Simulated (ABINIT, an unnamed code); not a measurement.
**BAs (F-43m): elastic constants by linear response**

Aim: elastic and dielectric response of BAs (F-43m).

Program: ABINIT 10.8.3. Level of theory: DFT LDA, scalar-relativistic, plane waves, PseudoDojo norm-conserving pseudopotentials. Results are calculated unless marked as measured.

This is a report of a sequence of runs, with most program output left out.

### 1. Set-up

The structure is cubic, space group F-43m (No. 216). The conventional cell has a = 4.777 Å, b = 4.777 Å, c = 4.777 Å, α = 90.00°, β = 90.00°, γ = 90.00°. B has 4 As at 2.07 Å nearest. Nearest to As lie 4 B at 2.07 Å. Farther neighbours are not listed.

### 2. A probe with smearing

A first run with smearing and empty bands tells whether the crystal has a gap, which decides between fixed occupations and smearing later on.

The input, probe.abi:

```
# ground state
tolvrs 1.0d-08
prtden 1
prtwf 1

# basis, mesh and filling
ecut 42.0
ecutsm 3.0
ngkpt 6 6 6
nshiftk 1
shiftk 0.0 0.0 0.0
istwfk *1
occopt 7
tsmear 0.005
nband 15
nstep 100
diemac 9.0
prtebands 0
prtgsr 0
useylm 1

# cell and atoms
acell 6.383209678 6.383209678 6.383209678
rprim 
    0.0 0.7071067812 0.7071067812
    0.7071067812 0.0 0.7071067812
    0.7071067812 0.7071067812 0.0
ntypat 2
znucl 5 33
natom 2
typat 1 2
xred 
    0.0 0.0 0.0
    0.25 0.25 0.25
pp_dirpath "./pseudo"
pseudos "B.upf, As.upf"
```

On the command line:

```bash
> OMP_NUM_THREADS=1 mpirun -n 8 abinit probe.abi > probe.log
```

Hardware: 8 MPI ranks of Intel Xeon 6975P-C (Granite Rapids), shared host.

Numbers from this step:

- volume per atom: 13.63 Å³
- pressure: -3.894 GPa
- gap on the k-mesh: 1.239 eV

A gap of 1.2 eV opens on this mesh, so the crystal is taken as an insulator.

### 3. Relaxation

The harmonic expansion needs vanishing forces, and a free crystal bears no stress, so cell and atoms are brought to rest. Stress is more sensitive to the basis than forces are: the last 3 Ha under the cutoff are smoothed with ecutsm.

The input, relax.abi:

```
# relaxation
ionmov 2
optcell 2
dilatmx 1.08
ntime 40
tolmxf 1.0d-05
tolvrs 1.0d-14
prtwf 0
prtden 0
chksymtnons 0

# basis, mesh and filling
ecut 42.0
ecutsm 3.0
ngkpt 10 10 10
nshiftk 1
shiftk 0.0 0.0 0.0
istwfk *1
occopt 1
nband 9
nstep 100
diemac 9.0
prtebands 0
prtgsr 0
useylm 1

# cell and atoms
acell 6.383209678 6.383209678 6.383209678
rprim 
    0.0 0.7071067812 0.7071067812
    0.7071067812 0.0 0.7071067812
    0.7071067812 0.7071067812 0.0
ntypat 2
znucl 5 33
natom 2
typat 1 2
xred 
    0.0 0.0 0.0
    0.25 0.25 0.25
pp_dirpath "./pseudo"
pseudos "B.upf, As.upf"
```

On the command line:

```bash
> OMP_NUM_THREADS=1 mpirun -n 8 abinit relax.abi > relax.log
```

The steps of the relaxation:

| step | energy less that of the first step (eV) | largest force (eV/Å) | volume (Å³) |
| --- | --- | --- | --- |
| 1 | 0.0000 | 0.0000 | 27.25 |
| 2 | -0.0064 | 0.0000 | 26.93 |
| 3 | -0.0096 | 0.0000 | 26.48 |
| 4 | -0.0096 | 0.0000 | 26.49 |

| conventional cell, symmetrised | before | after | change |
| --- | --- | --- | --- |
| a (Å) | 4.777 | 4.732 | -0.9 % |
| b (Å) | 4.777 | 4.732 | -0.9 % |
| c (Å) | 4.777 | 4.732 | -0.9 % |
| volume (Å³/atom) | 13.63 | 13.25 | -2.8 % |

Final coordinates:

```xyz
2
Lattice="0.0000 2.3660 2.3660 2.3660 0.0000 2.3660 2.3660 2.3660 0.0000" Properties=species:S:1:pos:R:3 pbc="T T T"
B     0.0000    0.0000    0.0000
As    1.1830    1.1830    1.1830
```

Numbers from this step:

| Property | Result |
| --- | --- |
| volume per atom | 13.25 Å³ |
| pressure | -0.001678 GPa |

The volume changes by -2.8 % in this run and stands -2.8 % from the first cell.

### 4. Self-consistent run for the response

First-order wavefunctions inherit every error of the ground state, hence the very tight tolvrs. The mesh is shifted off Γ, since shifted meshes converge sums over the zone faster. ecutsm smooths the kinetic energy at the cutoff, which the strain response needs since the basis changes with the cell.

The input, gs.abi:

```
# ground state
tolvrs 1.0d-16
prtden 1
prtwf 1

# basis, mesh and filling
ecut 42.0
ecutsm 3.0
ngkpt 8 8 8
nshiftk 4
shiftk 
    0.5 0.5 0.5
    0.5 0.0 0.0
    0.0 0.5 0.0
    0.0 0.0 0.5
istwfk *1
occopt 1
nband 9
nstep 100
diemac 9.0
prtebands 0
prtgsr 0
useylm 1

# cell and atoms
acell 6.323209969 6.323209969 6.323209969
rprim 
    0.0 0.7071067812 0.7071067812
    0.7071067812 0.0 0.7071067812
    0.7071067812 0.7071067812 0.0
ntypat 2
znucl 5 33
natom 2
typat 1 2
xred 
    0.0 0.0 0.0
    0.25 0.25 0.25
pp_dirpath "./pseudo"
pseudos "B.upf, As.upf"
```

On the command line:

```bash
> OMP_NUM_THREADS=1 mpirun -n 8 abinit gs.abi > gs.log
```

Numbers from this step:

| Item | Value |
| --- | --- |
| pressure | -6.78e-4 GPa |

The cell stands at -6.8e-4 GPa, close enough for phonons.

### 5. Empty bands

Empty bands on the ground state's density check that the gap assumed so far is there in this cell.

The input, gap.abi:

```
# empty bands on the ground state's density
iscf -2
getden_filepath "gso_DEN"
tolwfr 1.0d-12
nbdbuf 2
prtwf 0

# basis, mesh and filling
ecut 42.0
ecutsm 3.0
ngkpt 12 12 12
nshiftk 1
shiftk 0.0 0.0 0.0
istwfk *1
occopt 1
nband 13
nstep 100
diemac 9.0
prtebands 0
prtgsr 0
useylm 1

# cell and atoms
acell 6.323209969 6.323209969 6.323209969
rprim 
    0.0 0.7071067812 0.7071067812
    0.7071067812 0.0 0.7071067812
    0.7071067812 0.7071067812 0.0
ntypat 2
znucl 5 33
natom 2
typat 1 2
xred 
    0.0 0.0 0.0
    0.25 0.25 0.25
pp_dirpath "./pseudo"
pseudos "B.upf, As.upf"
```

On the command line:

```bash
> OMP_NUM_THREADS=1 mpirun -n 8 abinit gap.abi > gap.log
```

Read from the output:

```yaml
gap_on_the_k_mesh: 1.122 eV
```

In this cell the gap on the mesh is 1.1 eV, indirect (smallest direct 3.3 eV), so fixed occupations hold.

### 6. Zone-centre response

The derivative of the wavefunctions by k comes first, since the response to a field is built on it; then the field and the displacements that symmetry doesn't supply are solved at q = 0. Strain perturbations add the elastic and piezoelectric tensors.

It reads the wavefunctions written in step 4.

The input, dfpt_gamma.abi:

```
ndtset 2

# common to the responses
getwfk_filepath "gso_WFK"
kptopt 2
nqpt 1
qpt 0.0 0.0 0.0
asr 0
chneut 0

# d/dk
rfelfd1 2
rfdir1 1 1 1
iscf1 -3
tolwfr1 1.0d-20

# displacements, field, strain
rfphon2 1
rfatpol2 1 2
rfdir2 1 1 1
rfelfd2 3
getddk2 1
rfstrs2 3
tolvrs2 1.0d-10
prtwf2 0

# basis, mesh and filling
ecut 42.0
ecutsm 3.0
ngkpt 8 8 8
nshiftk 4
shiftk 
    0.5 0.5 0.5
    0.5 0.0 0.0
    0.0 0.5 0.0
    0.0 0.0 0.5
istwfk *1
occopt 1
nband 9
nstep 100
diemac 9.0
prtebands 0
prtgsr 0
useylm 1

# cell and atoms
acell 6.323209969 6.323209969 6.323209969
rprim 
    0.0 0.7071067812 0.7071067812
    0.7071067812 0.0 0.7071067812
    0.7071067812 0.7071067812 0.0
ntypat 2
znucl 5 33
natom 2
typat 1 2
xred 
    0.0 0.0 0.0
    0.25 0.25 0.25
pp_dirpath "./pseudo"
pseudos "B.upf, As.upf"
```

On the command line:

```bash
> OMP_NUM_THREADS=1 mpirun -n 8 abinit dfpt_gamma.abi > dfpt_gamma.log
```

Numbers from this step:

```
miss of the charge sum rule                                       : 2.69e-5 e
largest acoustic frequency at the zone centre before the sum rule : 1.29 cm⁻¹
highest optical zone-centre mode (no LO-TO term)                  : 700.4 cm⁻¹
lowest optical zone-centre mode                                   : 700.4 cm⁻¹
mean high-frequency dielectric constant                           : 9.601
largest Born charge in size (third of the trace)                  : 0.5382 e
```

Born charge (rows field, columns displacement), before the sum rule (e), principal values of the symmetric part by kind of site:

| atom | atoms with these values | low | middle | high | mean |
| --- | --- | --- | --- | --- | --- |
| B1 | 1 | -0.5381 | -0.5381 | -0.5381 | -0.5381 |
| As2 | 1 | 0.5382 | 0.5382 | 0.5382 | 0.5382 |

In full for As2:

```
0.5382 0.0000 0.0000
0.0000 0.5382 0.0000
0.0000 0.0000 0.5382
```

High-frequency dielectric tensor:

```
9.60 0.00 0.00
0.00 9.60 0.00
0.00 0.00 9.60
```

The acoustic modes at Γ come out as far as 1.3 cm⁻¹ from zero, where they should vanish, a small numerical error; the Born charges miss their sum rule by 2.7e-5 e, which is good.

### 7. Modes with the sum rule

anaddb reads the merged derivatives, imposes the acoustic sum rule and charge neutrality, and adds the LO-TO term along chosen directions. Relaxed-ion constants follow from the clamped ones, the internal strain and the force constants.

The input, anaddb.abi:

```
ddb_filepath "gamma_DDB"
output_file "anaddb.abo"
outdata_prefix "anaddb"
asr 1
chneut 1
enunit 2
eivec 1
nph1l 1
qph1l 0.0 0.0 0.0 1.0
dieflag 3
nph2l 3
qph2l 
    1.0 0.0 0.0 0.0
    0.0 0.0 1.0 0.0
    1.0 1.0 1.0 0.0
elaflag 3
instrflag 1
piezoflag 3
```

The input, mrgddb.in:

```
gamma_DDB
merged
2
dfpt_gammao_DS2_DDB
gso_DDB
```

On the command line:

```bash
> mrgddb < mrgddb.in > mrgddb.log
> OMP_NUM_THREADS=1 anaddb anaddb.abi > anaddb.log
```

Numbers from this step:

| Property | Result |
| --- | --- |
| miss of the charge sum rule | 2.70e-5 e |
| mean static dielectric constant | 9.717 |
| highest mode moved by the LO-TO term | 704.6 cm⁻¹ |

No LO-TO term; unit eigenvectors of the mass-weighted matrix, from anaddb's displacements. Modes at Γ, with each element's share of the kinetic energy:

| mode | frequency (cm⁻¹) | symmetry | B % | As % |
| --- | --- | --- | --- | --- |
| 1 | 0.0 | acoustic | 13 | 87 |
| 2 | 0.0 | acoustic | 13 | 87 |
| 3 | 0.0 | acoustic | 13 | 87 |
| 4 | 700.4 | T2 | 87 | 13 |
| 5 | 700.4 | T2 | 87 | 13 |
| 6 | 700.4 | T2 | 87 | 13 |

Displacements in mode 5 (700.4 cm⁻¹), the largest set to 1:
```
B1   0.00  1.00  0.00
As2  0.00 -0.14  0.00
```

Trace of the oscillator strength, degenerate modes summed. Infrared lines, with heights relative to the strongest:

| position (cm⁻¹) | lines merged | IR intensity, relative |
| --- | --- | --- |
| 700 | 3 | 100 |

Static dielectric tensor (ions relaxed, fixed cell):

```
9.72 0.00 0.00
0.00 9.72 0.00
0.00 0.00 9.72
```

C, clamped ions (GPa):

```
289.5  75.3  75.3   0.0   0.0   0.0
 75.3 289.5  75.3   0.0   0.0   0.0
 75.3  75.3 289.5   0.0   0.0   0.0
  0.0   0.0   0.0 177.2   0.0   0.0
  0.0   0.0   0.0   0.0 177.2   0.0
  0.0   0.0   0.0   0.0   0.0 177.2
```

C, relaxed ions (GPa):

```
289.5  75.3  75.3   0.0   0.0   0.0
 75.3 289.5  75.3   0.0   0.0   0.0
 75.3  75.3 289.5   0.0   0.0   0.0
  0.0   0.0   0.0 156.1   0.0   0.0
  0.0   0.0   0.0   0.0 156.1   0.0
  0.0   0.0   0.0   0.0   0.0 156.1
```

Piezoelectric e, clamped ions (C/m²). Tensor:

| field along | xx | yy | zz | yz | xz | xy |
| --- | --- | --- | --- | --- | --- | --- |
| x | 0 | 0 | 0 | 0.0058 | 0 | 0 |
| y | 0 | 0 | 0 | 0 | 0.0058 | 0 |
| z | 0 | 0 | 0 | 0 | 0 | 0.0058 |

Piezoelectric e, relaxed ions (C/m²). Tensor:

| field along | xx | yy | zz | yz | xz | xy |
| --- | --- | --- | --- | --- | --- | --- |
| x | 0 | 0 | 0 | -0.1412 | 0 | 0 |
| y | 0 | 0 | 0 | 0 | -0.1412 | 0 |
| z | 0 | 0 | 0 | 0 | 0 | -0.1412 |

The rule moves no optical mode by more than 0.1 cm⁻¹.

### 8. Sum rules set otherwise (asr 0)

Without the rule the raw error of the acoustic modes shows.

anaddb.abi: that of step 7 with these lines changed.

```diff
@@ -3,4 +3,4 @@
 outdata_prefix "anaddb"
-asr 1
-chneut 1
+asr 0
+chneut 0
 enunit 2
```

mrgddb.in is that of step 7.

Zone-centre frequencies as printed; negative means imaginary. Modes:

| mode | frequency (cm⁻¹) |
| --- | --- |
| 1 | 1.29 |
| 2 | 1.29 |
| 3 | 1.29 |
| 4 | 700.4 |
| 5 | 700.4 |
| 6 | 700.4 |

### 9. The same in the unnamed code

The same cell, potentials and cutoff go through another code, on another k mesh. Its k mesh is centred on Γ.

This step: DFT LDA, scalar-relativistic, plane waves, PseudoDojo norm-conserving pseudopotentials (unnamed code).

The input, input.yaml:

```yaml
crystal:
  lattice:
    - [0.0, 2.3660490213, 2.3660490213]
    - [2.3660490213, 0.0, 2.3660490213]
    - [2.3660490213, 2.3660490213, 0.0]
  atoms:
    - { symbol: B, position: [0.0, 0.0, 0.0] }
    - { symbol: As, position: [0.25, 0.25, 0.25] }
kpoints:
  mp_grid: { grid: [12, 12, 12] }
hamiltonian:
  xc: lda
  pseudopotentials: { kind: nc, accuracy: standard }
scf:
  occupations: { method: fixed }
output:
  eigenvalues: true
basis:
  ecutwfc: 1142.878
phonons:
  method: dfpt
  dielectric: true
  rigid_motions: translations
```

On the command line:

```bash
> dft run input.yaml --threads 8 --pin off --max-ram 16384MiB --backend cpu --events-out ev --progress --plain --runs-dir out
```

Elapsed: 29 s, on 8 threads; peak memory 1.6 GiB.

Numbers from this step:

- sum-rule residual before enforcement: 1.33e-4 eV/Å²
- miss of the charge sum rule: 0.001298 e
- estimated error of the dielectric tensor: 0.02825
- estimated error of the Born charges: 0.01638 e
- highest optical zone-centre mode (no LO-TO term): 700.5 cm⁻¹
- lowest optical zone-centre mode: 700.5 cm⁻¹
- mean high-frequency dielectric constant: 9.602
- largest Born charge in size (third of the trace): 0.5384 e
- mean static dielectric constant: 9.719
- highest mode moved by the LO-TO term: 704.7 cm⁻¹

Transverse modes. Infrared lines, with heights relative to the strongest:

| position (cm⁻¹) | label | IR intensity ((D/Å)²/amu), degenerate modes summed, relative |
| --- | --- | --- |
| 700 | T2 | 100 |

### 10. The two compared: ABINIT PseudoDojo and the unnamed code, PseudoDojo

Numbers from this step:

- root-mean-square difference: 0.09 cm⁻¹
- largest difference: 0.09 cm⁻¹

Frequencies side by side, by row:

| q (reciprocal lattice) | mode | ABINIT PseudoDojo (cm⁻¹) | unnamed code, PseudoDojo (cm⁻¹) |
| --- | --- | --- | --- |
| 0 0 0 | 1 | 0 | 0 |
| 0 0 0 | 2 | 0 | 0 |
| 0 0 0 | 3 | 0 | 0 |
| 0 0 0 | 4 | 700.4 | 700.5 |
| 0 0 0 | 5 | 700.4 | 700.5 |
| 0 0 0 | 6 | 700.4 | 700.5 |

The two runs side by side. Further quantities:

| quantity | ABINIT PseudoDojo | unnamed code, PseudoDojo |
| --- | --- | --- |
| mean ε∞ | 9.601 | 9.602 |
| largest Born charge in size (e; the first before, the second after the charge sum rule) | 0.538 | 0.538 |
| summed IR intensity ((D/Å)²/amu) | 2.122 | 2.124 |

At the zone centre the largest difference (acoustic modes at Γ apart) is 0.01 % of the highest mode.

### 11. Finite strains in the unnamed code

Finite strains of the cell give the same constants by another road.

input.yaml: that of step 9 with these lines changed.

```diff
@@ -16,2 +16,4 @@
 output:
+  forces: true
+  stress: true
   eigenvalues: true
@@ -19,5 +21,3 @@
   ecutwfc: 1142.878
-phonons:
-  method: dfpt
-  dielectric: true
-  rigid_motions: translations
+elastic:
+  mode: relaxed_ion
```

The job ended after 45 s (8 threads; peak memory 0.78 GiB).

This step gave:

```
pressure : 0.001417 GPa
```

The Voigt bulk modulus by finite strains is 146.7 GPa.

### 12. The two compared

The two runs side by side. Further quantities:

| quantity | ABINIT | unnamed code |
| --- | --- | --- |
| C11 (GPa) | 289.5 | 289.5 |
| C12 (GPa) | 75.27 | 75.31 |
| C13 (GPa) | 75.27 | 75.31 |
| C22 (GPa) | 289.5 | 289.5 |
| C23 (GPa) | 75.27 | 75.31 |
| C33 (GPa) | 289.5 | 289.5 |
| C44 (GPa) | 156.1 | 156.1 |
| C55 (GPa) | 156.1 | 156.1 |
| C66 (GPa) | 156.1 | 156.1 |

### 13. Summary of results

| Quantity | Value |
| --- | --- |
| space group after relaxation | F-43m |
| volume per atom | 13.2 Å³ |
| highest optical zone-centre mode (no LO-TO term) | 700.4 cm⁻¹ |
| highest mode moved by the LO-TO term | 704.6 cm⁻¹ |
| mean high-frequency dielectric constant | 9.60 |
| largest Born charge in size (third of the trace) | 0.538 e |
| mean static dielectric constant | 9.72 |
| C11, C33, C44, C12 (relaxed ions) | 289.5, 289.5, 156.1, 75.27 GPa |
| imaginary optical modes at the zone centre (no q mesh in this session) | none |
| largest difference from the unnamed code, PseudoDojo | 0.09 cm⁻¹ |

**Reading.** BAs (F-43m) has a bulk modulus of 146.7 GPa (Voigt mean, relaxed ions). Its largest piezoelectric constant is 0.14 C/m² in size. At the LDA level the optical modes of BAs (F-43m) at the zone centre (no LO-TO term) lie at 700 cm⁻¹. Along the directions run, the highest mode that the macroscopic field moves lies at 705 cm⁻¹. Lattice motion raises the mean dielectric constant from 9.601 to 9.717. Letting the ions relax under strain lowers the stiffness by up to 21 GPa. Strain response and finite strains agree within 0.0 % of the largest constant. The Lyddane-Sachs-Teller relation holds: (ωLO/ωTO)² is 1.01 and ε₀/ε∞ is 1.01. ABINIT PseudoDojo and the unnamed code, PseudoDojo agree to 0.09 cm⁻¹ (0.01 % of the highest mode compared) on all solved modes but the acoustic ones at Γ, without the LO-TO term. These are harmonic frequencies at zero temperature: anharmonic shifts and linewidths and thermal expansion are left out.

[Host names and launcher messages were left out of these logs when they were recorded.]

[Logs are printed without paths, hosts, clocks, repeated set-up lines and the standing remarks that a program may print on its own settings, such as how far it seeks lower states.]

[Hosts, paths, dates, database ids (printed as entryN), source tags and the programs' standing remarks are cut or masked in the printed files.]
